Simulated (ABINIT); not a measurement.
# Beyond one shot: Cl (Cmce), part 3 of 3

How far does self-consistency move the gap of Cl (Cmce)?

ABINIT 10.8.3; PBE and many-body steps on it, plane waves. Known limits of the many-body steps: not at the basis limit; coarse k mesh.

So far. Step 11 (evGW, cycle 1): Against G0W0 in ABINIT (4×4×2 mesh, 155 bands, screening to 130.6 eV, Godby-Needs plasmon pole), the gap moves by +1.114 eV. Step 14 (evGW, cycle 2): Against the cycle before, the gap moves by +0.058 eV.

## 15. Screening, 4×4×2 mesh, 155 bands, screening to 130.6 eV

This step: RPA screening on PBE, plane waves, norm-conserving pseudopotentials.

Contents of run.abi:

```
acell 3*1.0 Angstrom
rprim 
  3.145000000000 -2.250000000000 0.000000000000
  3.145000000000 2.250000000000 0.000000000000
  0.000000000000 0.000000000000 8.210000000000
ntypat 1
znucl 17
natom 4
typat 1 1 1 1
xred 
  0.870000000000 0.130000000000 0.100000000000
  0.630000000000 0.370000000000 0.600000000000
  0.130000000000 0.870000000000 0.900000000000
  0.370000000000 0.630000000000 0.400000000000
pp_dirpath "pseudos"
pseudos "Cl.upf"
ecut 25
ngkpt 4 4 2
nshiftk 1
shiftk 0 0 0
kptopt 1
chksymbreak 0
istwfk *1
occopt 1
irdwfk 1
optdriver 3
nband 155
ecuteps 4.8
inclvkb 2
awtr 1
symchi 1
gwcalctyp 10
mbpt_sciss 4.463 eV
nqptdm 1
qptdm 
  0 0 0
indata_prefix "in"
outdata_prefix "out"
tmpdata_prefix "tmp"
```

Started as:

```
OMP_NUM_THREADS=1 mpirun -n 4 abinit run.abi > log
```

Log:

```text
.Version 10.8.3 of ABINIT. v10.8.2 released Aug 2026.

 Symmetries : space group Cm c a (# 64); Bravais oC (1-face-center ortho.)
[... echo of the input left out ...]
== DATASET  1 ==================================================================
-   mpi_nproc: 4, omp_nthreads: 1 (-1 if OMP is not activated)

--- !DatasetInfo
iteration_state: {dtset: 1, }
dimensions: {natom: 4, nkpt: 14, mband: 155, nsppol: 1, nspinor: 1, nspden: 1, mpw: 4726, }
cutoff_energies: {ecut:  25.0, pawecutdg:  -1.0, }
[...]
[... chi0 elements left out ...]
 For q-point:  0.000010 0.000020 0.000030
  dielectric constant =   2.1631
  dielectric constant without local fields =   2.5365

  Average fulfillment of the sum rule on Im[epsilon] for q-point    1 :     91.07  [%]
[... wings left out ...]
== END DATASET(S) ==============================================================
================================================================================

 -outvars: echo values of variables after computation  --------
           etotal      0.0000000000E+00
            nband         155
             nkpt          14
          spgroup          64
 [... the other variables as echoed above ...]

 Calculation completed.
```

Wall time 28 s (4 MPI ranks of Arm Neoverse V1, shared host); peak memory 1.9 GiB.

This step gave:

* ε∞ with local fields, on this mesh, along the program's q direction: 2.163
* the same without local fields: 2.537
* plasma frequency: 18.23 eV
* plane waves in the screening matrix: 403

This screening uses the functional's bands under a rigid shift, the mean opening of the cycle before.

## 16. Screening, 4×4×2 mesh, 155 bands, screening to 130.6 eV

This step: RPA screening on PBE from quasiparticle energies, plane waves, norm-conserving pseudopotentials.

Edit run.abi of step 15 so:

```diff
@@ -31,7 +31,19 @@
 symchi 1
+irdqps 1
 gwcalctyp 10
-mbpt_sciss 4.463 eV
-nqptdm 1
+nqptdm 13
 qptdm 
-  0 0 0
+  0.2500000000 0.0000000000 0.0000000000
+  0.5000000000 0.0000000000 0.0000000000
+  0.2500000000 0.2500000000 0.0000000000
+  0.5000000000 0.2500000000 0.0000000000
+  -0.2500000000 0.2500000000 0.0000000000
+  0.5000000000 0.5000000000 0.0000000000
+  0.0000000000 0.0000000000 0.5000000000
+  0.2500000000 0.0000000000 0.5000000000
+  0.5000000000 0.0000000000 0.5000000000
+  0.2500000000 0.2500000000 0.5000000000
+  0.5000000000 0.2500000000 0.5000000000
+  -0.2500000000 0.2500000000 0.5000000000
+  0.5000000000 0.5000000000 0.5000000000
 indata_prefix "in"
```

Contents of mrgscr.stdin:

```
2
merged
q0_SCR
out_SCR
1
```

Started as:

```
OMP_NUM_THREADS=1 mpirun -n 4 abinit run.abi > log; mrgscr < mrgscr.stdin
```

Log:

```text
.Version 10.8.3 of ABINIT. v10.8.2 released Aug 2026.

 Symmetries : space group Cm c a (# 64); Bravais oC (1-face-center ortho.)
[... echo of the input left out ...]
== DATASET  1 ==================================================================
-   mpi_nproc: 4, omp_nthreads: 1 (-1 if OMP is not activated)

--- !DatasetInfo
iteration_state: {dtset: 1, }
dimensions: {natom: 4, nkpt: 14, mband: 155, nsppol: 1, nspinor: 1, nspden: 1, mpw: 4726, }
cutoff_energies: {ecut:  25.0, pawecutdg:  -1.0, }
[...]
q-point number  1        q = ( 0.250000, 0.000000, 0.000000) [r.l.u.]
--------------------------------------------------------------------------------
[... chi0 elements left out ...]
  Average fulfillment of the sum rule on Im[epsilon] for q-point    2 :     88.92  [%]

--------------------------------------------------------------------------------
  q-point number  2        q = ( 0.500000, 0.000000, 0.000000) [r.l.u.]
--------------------------------------------------------------------------------
[... chi0 elements left out ...]
  Average fulfillment of the sum rule on Im[epsilon] for q-point    3 :     82.78  [%]

 [... 11 further q-points ...]
```

It took 2.2 min on 4 MPI ranks; peak memory 1.8 GiB; 8.8 min of CPU time.

This step gave:

| Item | Value |
| --- | --- |
| plasma frequency | 18.23 eV |
| plane waves in the screening matrix | 403 |

This screening reads the quasiparticle levels of the cycle before.

## 17. evGW, cycle 3

This step: evGW on PBE, plane waves, norm-conserving pseudopotentials.

Edit run.abi of step 16 so:

```diff
@@ -25,12 +25,10 @@
 irdwfk 1
-optdriver 3
+optdriver 4
 nband 155
-ecuteps 4.8
-inclvkb 2
-awtr 1
-symchi 1
-irdqps 1
 gwcalctyp 10
-nqptdm 13
-qptdm 
+ecutsigx 25
+symsigma 1
+nkptgw 14
+kptgw 
+  0.0000000000 0.0000000000 0.0000000000
   0.2500000000 0.0000000000 0.0000000000
@@ -48,2 +46,21 @@
   0.5000000000 0.5000000000 0.5000000000
+bdgw 
+  5 18
+  5 18
+  5 18
+  5 18
+  5 18
+  5 18
+  5 18
+  5 18
+  5 18
+  5 18
+  5 18
+  5 18
+  5 18
+  5 18
+ecuteps 4.8
+irdscr 1
+ppmodel 1
+irdqps 1
 indata_prefix "in"
```

Started as:

```
OMP_NUM_THREADS=1 mpirun -n 4 abinit run.abi > log
```

Log:

```text
.Version 10.8.3 of ABINIT. v10.8.2 released Aug 2026.

 Symmetries : space group Cm c a (# 64); Bravais oC (1-face-center ortho.)
[... echo of the input left out ...]
== DATASET  1 ==================================================================
-   mpi_nproc: 4, omp_nthreads: 1 (-1 if OMP is not activated)

--- !DatasetInfo
iteration_state: {dtset: 1, }
dimensions: {natom: 4, nkpt: 14, mband: 155, nsppol: 1, nspinor: 1, nspden: 1, mpw: 4726, }
cutoff_energies: {ecut:  25.0, pawecutdg:  -1.0, }
[...]
.  kptgw no:  3; Maximum DeltaE = (   0.002   0.000) for band index:  1
[...]
.  kptgw no: 13; Maximum DeltaE = (   0.002  -0.000) for band index:  3
.  kptgw no: 14; Maximum DeltaE = (  -0.002   0.001) for band index:  5

== END DATASET(S) ==============================================================
================================================================================

 -outvars: echo values of variables after computation  --------
           etotal      0.0000000000E+00
            nband         155
             nkpt          14
          spgroup          64
 [... the other variables as echoed above ...]

 Calculation completed.
```

Wall time 22 min (4 MPI ranks); peak memory 2.4 GiB.

Numbers from this step:

```yaml
quasiparticle_gap_on_the_mesh: 6.807 eV
gap_of_the_density_functional_on_the_mesh: 2.469 eV
k_of_the_valence_top: 0.5, 0, 0.5
k_of_the_conduction_bottom: 0, 0, 0
least_direct_quasiparticle_gap_on_the_computed_points: 6.968 eV
```

Against the cycle before, the gap moves by +0.004 eV.

## 18. The runs together

Times are wall times on 4 MPI ranks of Arm Neoverse V1, shared host, good to a factor of about two. A run's time includes the screening step that it read.

| run | mesh | bands | screening cutoff (eV) | DFT gap (eV) | gap on the mesh (eV) | direct (eV) | ε∞ used | time |
| --- | --- | --- | --- | --- | --- | --- | --- | --- |
| G0W0 | 4×4×2 | 155 | 130.6 | 2.469 | 5.631 | 5.684 | 2.81 | 3 min |
| evGW0, cycle 1 | 4×4×2 | 155 | 130.6 | 2.469 | 6.344 | 6.512 | 2.81 | 24 min |
| evGW0, cycle 2 | 4×4×2 | 155 | 130.6 | 2.469 | 5.945 | 6.105 | 2.81 | 24 min |
| evGW0, cycle 3 | 4×4×2 | 155 | 130.6 | 2.469 | 5.984 | 6.146 | 2.81 | 24 min |
| evGW0, cycle 4 | 4×4×2 | 155 | 130.6 | 2.469 | 5.980 | 6.141 | 2.81 | 24 min |
| evGW, cycle 1 | 4×4×2 | 155 | 130.6 | 2.469 | 6.745 | 6.903 | 2.24 | 24 min |
| evGW, cycle 2 | 4×4×2 | 155 | 130.6 | 2.469 | 6.803 | 6.963 | 2.17 | 24 min |
| evGW, cycle 3 | 4×4×2 | 155 | 130.6 | 2.469 | 6.807 | 6.968 | 2.16 | 24 min |

## 19. Outcome

```yaml
g0w0: 5.631 eV
evgw0_cycle_1: 6.344 eV
evgw0_cycle_2: 5.945 eV
evgw0_cycle_3: 5.984 eV
evgw0_cycle_4: 5.980 eV
evgw_cycle_1: 6.745 eV
evgw_cycle_2: 6.803 eV
evgw_cycle_3: 6.807 eV
known_limits: not at the basis limit; coarse k mesh
```

**Reading.** Only the bands that the input lists are updated; the others, empty or deep, keep the functional's energies or take a rigid shift. The evGW loop starts from the last levels of evGW0, so its cycles and time come on top of those. evGW0 ends at 5.98 eV, +0.35 eV from G0W0, after 4 cycles that took 87 min beside the first screening; the last moved the gap by 0.004 eV. evGW ends at 6.81 eV, +1.18 eV from G0W0, after 3 cycles that took 72 min beside the first screening; the last moved the gap by 0.004 eV. The first cycle of evGW0 takes the full correction, without the factor Z, so it overshoots the one-shot value. Bands and cutoff are finite, so the gap is not at the basis limit. The miss can reach some tenths of an eV and take either sign; the mesh is an error of its own. The 4×4×2 mesh is coarse for this cell, which bears on the long-range parts of exchange and screening. In the updated screening the q = 0 part is built from Kohn-Sham bands under a rigid shift, the other q from the quasiparticle levels.

[Paths, hosts, dates, memory and timing lines, banners, echoed tables and standing remarks are left out of the program output.]

[Logs are printed without paths, hosts, clocks, repeated set-up lines and the standing remarks that a program may print on its own settings, such as how far it seeks lower states.]

[Runs of the session that timed out or met a known fault of the program may be left out.]

[Hosts, paths, dates, database ids (printed as entryN), source tags and the programs' standing remarks are cut or masked in the printed files.]

[G0W0 gaps are taken among the corrected bands and points alone; a level outside them can change the order at an edge.]

[Where the unnamed code stands beside ABINIT at settings called matched, ABINIT's density can come from a denser mesh and the files from another edition; pairs whose starting gaps differed by over 0.03 eV were left out, so agreement reads better than it is.]
